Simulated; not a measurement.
# Pt_Si in Si3N4 (P6_3/m), charge −2, part 2 of 2

How does the lattice of Si3N4 (P6_3/m) respond to Pt_Si at charge −2, and which states lie at the filling edge? The model is a cell of 126 host atoms with 1 Si taken out and 1 Pt put in.

Plane-wave PAW DFT, PBEsol; relaxation and single points of a defect supercell at fixed charge in a uniform background.

So far: Starting point; Relaxing the atoms, PBEsol.

### Step 3. Single point on the relaxed structure

Level of this step: plane-wave PAW DFT, PBEsol; single point of a charged defect supercell on the structure relaxed with PBEsol; PAW set soft_1.

The relaxed structure is kept and the sampling changed to a 2×2×2 shifted mesh. This run also reports how far each state near the gap is spread.

The sampling is now a 2×2×2 shifted mesh.

File qm2.point/input.yaml:

```yaml
crystal:
  checkpoint: "../qm2.relax.run"
  host: checkpoint
total_charge: -2
basis:
  ecutwfc: 420
  xc_grid: 2
hamiltonian:
  xc: pbesol
  pseudopotentials: { kind: paw, paw: { folder: soft_1 }, xc_functional: pbe }
kpoints:
  mp_grid: { grid: [2, 2, 2], shift: [0.5, 0.5, 0.5] }
scf:
  occupations: { method: fermi_dirac, width: 0.01 }
  max_iter: 80
output:
  forces: true
  eigenvalues: true
  charged_corrections:
    epsilon: [4.29, 4.29, 4.37]
    static_epsilon: [8.29, 8.29, 8.25]
    defect_position: [0.352834, 0.473222, 0.583333]
  eigenstates: { localisation: true }
  populations: true
  band_densities: [{ bands: [v1, v1] }, { bands: [c1, c1] }]
  write_density: true
  write_potential: true
  volumetric_format: npy
checkpoint:
  read: "../qm2.relax.run"
  write: "../qm2.point.run"
  compress: false
  write_wavefunctions: false
  write_every: 100000
```

Command:

```bash
> dft run input.yaml --threads 4 --pin off --max-ram 15073MiB --backend cpu --events-out ev --progress --plain --runs-dir out
```

Numbers of over 12 decimals in the logs are rounded to 6 here.

The log of the run:

```text
[...]
crystal.checkpoint: the structure is that of <dir>, a `relax` run, at its step 16: its result, under pbesol at a charge of -2 e; 126 atoms read, 0 with a starting moment; crystal.structure_sha256 for this input is
[...]
Crystal: 126 atoms, lattice volume = 1318.628 Å³
Basis set: ecut = 420 eV, 25805 PW (Γ), exchange–correlation on 180×180×120 points (8 copies of the dense FFT grid, shifted against one another)
Bands: 422, of which v1, the nominal top of the filled ones, is band 296 counted from 1 (295 counted from 0)
Symmetry: 1 space group operations
[...]
k-points: 4 of 8 (time reversal used)
[...]
Stability of the state it starts from, as read at its close in the unpolarized treatment: not read negative (Ritz values of 1 − χ₀K, real part plus size of imaginary part, from 1.1 to 1.3, by its mixing steps under no symmetry)
[...]
iter 1 solved again at ethr=3.89e-8 eV; its pass at ethr=3.10e-3 eV (dr2=2.30e-4 eV) is discarded
[...]
SCF iter   5: F=-72700.171112 eV  HF=-72700.171112 eV  |F-HF|=9.84e-9  |Δ(HF+E_count)|=   6.07e-9  Δρ=1.05e-6  dr2=1.94e-8  ethr=1.69e-11  ⟨swp⟩=14.0  Hψ=11322  notcnv=0
SCF 1 converged in 5 iterations: F = -72700.171112 eV  dr2 = 1.94e-8
[...]
SCF converged after 5 iterations
Free energy (F): -72700.171112 eV
[...]
Internal energy: -72700.171112 eV  (E = F + TS)
E sigma→0 (E₀):  -72700.171112 eV
Fermi energy:    10.307912 eV
[...]
--- Forces (eV/Å), atoms counted from 1 ---
  atom   1  Si     0.00115278     0.00053081     0.00083905
  atom   2  Si     0.00526226    -0.00649636    -0.00121158
  [... 41 atoms left out ...]
  atom  44  Pt    -0.00253408    -0.00211681    -0.00084933
  [... 11 atoms left out ...]
  atom  56  Si    -0.00998759     0.00555341    -0.00574079
  [... 5 atoms left out ...]
  atom  62  N      0.00101432    -0.00373294    -0.00548463
  [... 4 atoms left out ...]
  atom  67  N      0.01217497     0.00300624     0.00495231
  [... 3 atoms left out ...]
  atom  71  N     -0.00064696    -0.00002446     0.00374157
  [... 11 atoms left out ...]
  atom  83  N      0.00232930    -0.00479584     0.00225943
  [... 2 atoms left out ...]
  atom  86  Si     0.00335020    -0.00013653     0.01132549
  [... 4 atoms left out ...]
  atom  91  Si    -0.00727792     0.00293201     0.00760243
  [... 21 atoms left out ...]
  atom 113  N      0.00024257     0.01314304    -0.00921026
  [... 13 atoms left out ...]
  max |Σ_I F_I| component: 1.74e-5 eV/Å
[...]
F Makov-Payne    = n/a  (the rows are of the electrons' constant alone; dft place-levels tells what screens the charge)
[...]
--- Band table (eV) ---
[...]
[... further k-points left out ...]
--- Löwdin populations: 126 sites ---
  site symbol       q [e]
     0     Si      2.6540
     1     Si      2.8003
  [... 41 atoms left out ...]
    43     Pt     17.1675
  [... 11 atoms left out ...]
    55     Si      2.6865
  [... 5 atoms left out ...]
    61      N      5.9086
  [... 4 atoms left out ...]
    66      N      5.8469
  [... 3 atoms left out ...]
    70      N      5.8632
  [... 11 atoms left out ...]
    82      N      5.8771
  [... 2 atoms left out ...]
    85     Si      2.6812
  [... 4 atoms left out ...]
    90     Si      2.6698
  [... 21 atoms left out ...]
   112      N      5.9822
  [... 13 atoms left out ...]
  spilling = 0.014055 (of n_electrons = 592.000000)
--- Band densities, each state counted as filled ---
  window                                       electrons  max residual (eV)  cut levels
  bands: [v1, v1]                               2.000000             1.7e-9           0
  bands: [c1, c1]                               2.000000             1.2e-4           0
```

Run time: 4.5 min. Hardware: 4 threads of Arm Neoverse V1, shared host; peak memory 9 GiB; 18 min of CPU time.

In the SCF lines HF is the Harris–Foulkes energy and dr2 the Hartree energy of the density residual, in eV; the loop may stop once dr2 is under the threshold and the program's other checks hold. Hψ counts applications of the Hamiltonian.

Under PBEsol at a 2×2×2 shifted mesh the largest force component on this structure is 0.01 eV/Å.

States next to the filling edge at the first k-point, on the run's own zero (eigenstates.tsv). The participation number counts the atoms that a state is spread over, of 126; bands count from 0.

| spin | band | energy (eV) | occupation | participation | largest share on | share |
| --- | --- | --- | --- | --- | --- | --- |
| both | 290 | 8.049 | 2.00 | 27.4 | N104 | 0.12 |
| both | 291 | 8.181 | 2.00 | 21.9 | N113 | 0.13 |
| both | 292 | 8.668 | 2.00 | 4.3 | Pt44 | 0.44 |
| both | 293 | 8.937 | 2.00 | 4.9 | Pt44 | 0.41 |
| both | 294 | 9.808 | 2.00 | 4.1 | Pt44 | 0.44 |
| both | 295 | 9.876 | 2.00 | 4.5 | Pt44 | 0.43 |
| both | 296 | 10.741 | 0.00 | 5.0 | Pt44 | 0.41 |
| both | 297 | 12.725 | 0.00 | 91.7 | Si1 | 0.02 |
| both | 298 | 12.843 | 0.00 | 80.6 | Si58 | 0.03 |
| both | 299 | 12.855 | 0.00 | 106.0 | Si53 | 0.02 |
| both | 300 | 12.990 | 0.00 | 72.1 | Si3 | 0.03 |

Under PBEsol at the first k-point of a 2×2×2 shifted mesh, the highest filled state is spread over 5 of 126 atoms, and the lowest empty one, 0.86 eV above it, is spread over 5 of 126 atoms.

Valence electrons by atom (Löwdin), nearest atoms first, with the excess over far atoms of the same element, which can also hold differences between inequivalent host sites (the log counts sites from 0):

| atom | distance from the centre (Å) | electrons | excess |
| --- | --- | --- | --- |
| Pt44 | 0.38 | 17.168 | - |
| N67 | 1.83 | 5.847 | -0.065 |
| N113 | 2.00 | 5.982 | 0.070 |
| N62 | 2.04 | 5.909 | -0.004 |
| N71 | 2.18 | 5.863 | -0.049 |
| Si2 | 2.81 | 2.800 | 0.146 |
| Si86 | 2.93 | 2.681 | 0.027 |
| Si91 | 3.00 | 2.670 | 0.016 |

Smooth density of the highest filled band in the ab plane at fractional z = 0.583, through the centre, with atoms of Si and Pt and N within 0.45 Å of it.

Values in Å⁻³, 13 rows by 16 columns, each cell a mean:
```
0.00 0.00 0.00 0.00 0.00 0.00 0.00 0.00 0.00 0.00 0.00 0.00 0.00 0.00 0.00 0.00
0.00 0.00 0.00 0.00 0.00 0.00 0.00 0.00 0.00 0.00 0.00 0.00 0.00 0.00 0.00 0.00
0.00 0.00 0.00 0.00 0.00 0.00 0.00 0.00 0.00 0.00 0.00 0.00 0.00 0.00 0.00 0.00
0.00 0.00 0.00 0.00 0.00 0.00 0.00 0.00 0.00 0.00 0.00 0.00 0.00 0.00 0.00 0.00
0.00 0.00 0.00 0.00 0.00 0.00 0.00 0.00 0.00 0.00 0.00 0.00 0.00 0.00 0.00 0.00
0.00 0.00 0.00 0.00 0.00 0.00 0.04 0.01 0.00 0.00 0.00 0.00 0.00 0.00 0.00 0.00
0.00 0.00 0.00 0.04 0.02 0.13 0.36 0.03 0.01 0.02 0.00 0.00 0.00 0.00 0.00 0.00
0.00 0.01 0.04 0.03 0.02 0.05 0.07 0.01 0.01 0.01 0.00 0.00 0.00 0.00 0.00 0.00
0.00 0.00 0.00 0.00 0.00 0.01 0.00 0.00 0.00 0.00 0.00 0.00 0.00 0.00 0.00 0.00
0.00 0.00 0.00 0.00 0.02 0.02 0.00 0.00 0.00 0.00 0.00 0.00 0.00 0.00 0.00 0.00
0.00 0.00 0.00 0.00 0.00 0.00 0.00 0.00 0.00 0.00 0.00 0.00 0.00 0.00 0.00 0.00
0.00 0.00 0.00 0.01 0.00 0.00 0.00 0.00 0.00 0.00 0.00 0.00 0.00 0.00 0.00 0.00
0.00 0.00 0.00 0.00 0.00 0.00 0.00 0.00 0.00 0.00 0.00 0.00 0.00 0.00 0.00 0.00
```
Columns run along a (13.2 Å), rows up along b (13.2 Å). Atoms in or near the plane, at fractional coordinates: Si at (0.02, 0.81), Pt at (0.37, 0.47), Si at (0.69, 0.14), Si at (0.19, 0.20), Si at (0.53, 0.88), Si at (0.86, 0.55), Si at (0.12, 0.64), Si at (0.45, 0.31), Si at (0.79, 0.98), N at (0.00, 0.67), N at (0.33, 0.31), N at (0.67, 0.00), N at (0.20, 0.44), N at (0.55, 0.12) and more.

Smooth density of the lowest empty band in the ab plane at fractional z = 0.583, through the centre, with atoms of Si and Pt and N within 0.45 Å of it.

Values in Å⁻³, 13 rows by 16 columns, each cell a mean:
```
0.00 0.00 0.00 0.00 0.00 0.00 0.00 0.00 0.00 0.00 0.00 0.00 0.00 0.00 0.00 0.00
0.00 0.00 0.00 0.00 0.00 0.00 0.00 0.00 0.00 0.00 0.00 0.00 0.00 0.00 0.00 0.00
0.00 0.00 0.00 0.00 0.00 0.00 0.00 0.00 0.00 0.00 0.00 0.00 0.00 0.00 0.00 0.00
0.00 0.00 0.00 0.00 0.00 0.00 0.00 0.00 0.01 0.00 0.00 0.00 0.00 0.00 0.00 0.00
0.00 0.00 0.00 0.00 0.00 0.00 0.00 0.00 0.00 0.00 0.00 0.00 0.00 0.00 0.00 0.00
0.00 0.00 0.00 0.00 0.00 0.00 0.01 0.02 0.01 0.00 0.00 0.00 0.00 0.00 0.00 0.00
0.00 0.01 0.03 0.07 0.05 0.14 0.11 0.12 0.04 0.05 0.01 0.00 0.00 0.00 0.00 0.00
0.00 0.03 0.06 0.13 0.03 0.20 0.06 0.02 0.05 0.03 0.01 0.00 0.00 0.00 0.00 0.00
0.00 0.00 0.00 0.00 0.01 0.03 0.01 0.00 0.00 0.00 0.00 0.00 0.00 0.00 0.00 0.00
0.00 0.00 0.00 0.00 0.01 0.04 0.01 0.00 0.00 0.00 0.00 0.00 0.00 0.00 0.00 0.00
0.00 0.00 0.00 0.00 0.00 0.00 0.00 0.00 0.00 0.00 0.00 0.00 0.00 0.00 0.00 0.00
0.00 0.00 0.00 0.01 0.00 0.00 0.00 0.00 0.00 0.00 0.00 0.00 0.00 0.00 0.00 0.00
0.00 0.00 0.00 0.00 0.00 0.00 0.00 0.00 0.00 0.00 0.00 0.00 0.00 0.00 0.00 0.00
```
Columns run along a (13.2 Å), rows up along b (13.2 Å). Atoms in or near the plane, at fractional coordinates: Si at (0.02, 0.81), Pt at (0.37, 0.47), Si at (0.69, 0.14), Si at (0.19, 0.20), Si at (0.53, 0.88), Si at (0.86, 0.55), Si at (0.12, 0.64), Si at (0.45, 0.31), Si at (0.79, 0.98), N at (0.00, 0.67), N at (0.33, 0.31), N at (0.67, 0.00), N at (0.20, 0.44), N at (0.55, 0.12) and more.

Valence density in the ab plane at fractional z = 0.583, through the centre, with atoms of Si and Pt and N within 0.45 Å of it. It is the smooth field of the valence electrons, not physical close to the nuclei.

Ten steps, logarithmic in the rise over the least value, from '0' (0.0 e/Å³) to '9' (8.4 e/Å³), each cell a mean:
```
0001222211111110011123577754222211000
0011111000111111122234554332232210000
2222211012222111232223332122221122222
3223211235553211232345432111112356654
2222112577753111224577642100124678754
3432224677631000135787631101135777543
6653335654310000135665321111124443335
8764333331000000123332111111111212357
7643222210000000111111111110001123567
4332332100000112221100111110112224555
1222221111112345431112222211233223332
1111123454336888532235553211232344432
1001235776568998522477753111223567642
0011357875578875324677641000135787631
1112356543355543334554310000135776421
1111222212356654333331000000124443111
1100111124677754222210000000112211111
1101122235666542232110000011111100111
2111232234432222221112222222221011222
3112322333211111112355543223221134654
2112234565321001135777653222212367774
1001246776421011246776533443223577752
0001357775211111235543345664334565320
0001345532111111122212467875423332100
```
Columns run along a (13.2 Å), rows up along b (13.2 Å). Atoms in or near the plane, at fractional coordinates: Si at (0.02, 0.81), Pt at (0.37, 0.47), Si at (0.69, 0.14), Si at (0.19, 0.20), Si at (0.53, 0.88), Si at (0.86, 0.55), Si at (0.12, 0.64), Si at (0.45, 0.31), Si at (0.79, 0.98), N at (0.00, 0.67), N at (0.33, 0.31), N at (0.67, 0.00), N at (0.20, 0.44), N at (0.55, 0.12) and more.

From the caveats of place-levels on the PBEsol run of this state at a 2×2×2 shifted mesh, each cut to its opening words:

- charge −2: it parts from the run at its places by a charge that spreads by about 1.8 Å along one vector (1.5 Å or more is wide), by its potential at epsilon [4.29, 4.29, [...]
- charge −2: the far atoms show a dipole or second moment of the defect's charge, for which the correction takes or leaves out 0.066 eV: further moments aren't read, and [...]

### Step 4. What came out

| Quantity | Value |
| --- | --- |
| charge | −2 |
| total moment | none, the run has no spin polarisation |
| energy gained in the first finished relaxation of this state as set up | 12.72 eV, from the randomly displaced start |
| largest displacement from the ideal sites | 0.71 Å |
| neighbours of Pt44 | N 1.98, N 2.00, N 2.03, N 2.25, Si 2.50, N 2.84, Si 2.89 Å |
| move of Pt44 off its site | 0.38 Å |
| highest filled state at the first k-point | spread over 5 of 126 atoms |
| lowest empty state at the first k-point | 0.86 eV above it, spread over 5 of 126 atoms |

**Reading.** At charge −2 the cell relaxes by 12.72 eV from its start (a figure that depends in part on that start) in its first finished relaxation; after the last one (PBEsol) atoms stand up to 0.71 Å from the ideal sites; at the first k-point the highest filled state is spread over 5 of 126 atoms and the lowest empty one lies 0.86 eV above it. place-levels (PBEsol) holds charge −2 at 0 μB (lowest) and 2 μB (0.33 eV over the lowest), and puts (−1/−2) at 2.33 eV above the valence top, with a gap of 4.19 eV. The energy fell by 12.720 eV from the randomly displaced start; against the sites as typed, N71 ends farthest off, by 0.71 Å, once the mean shift is taken out. Against a neutral run at the same places, place-levels reads the difference in charge as wide (1.76 Å where it is widest against the cell, wide from 1.51 Å); the carrier so read can be that of either run. What this leaves open: the images are only 8.7 Å apart; PBEsol makes the gap too small and tends to spread out bound carriers; spin–orbit coupling, which can matter with heavy atoms, is left out.

[Logs are printed without paths, hosts, clocks, repeated set-up lines and the standing remarks that a program may print on its own settings, such as how far it seeks lower states.]

[Hosts, paths, dates, database ids (printed as entryN), source tags and the programs' standing remarks are cut or masked in the printed files.]

[A defect's name tells the site on which it was built; relaxed atoms can leave that site.]

[For some hosts the program warned that the k-mesh of the response run may be too coarse for force constants and the static dielectric constant; such warnings are not shown here.]
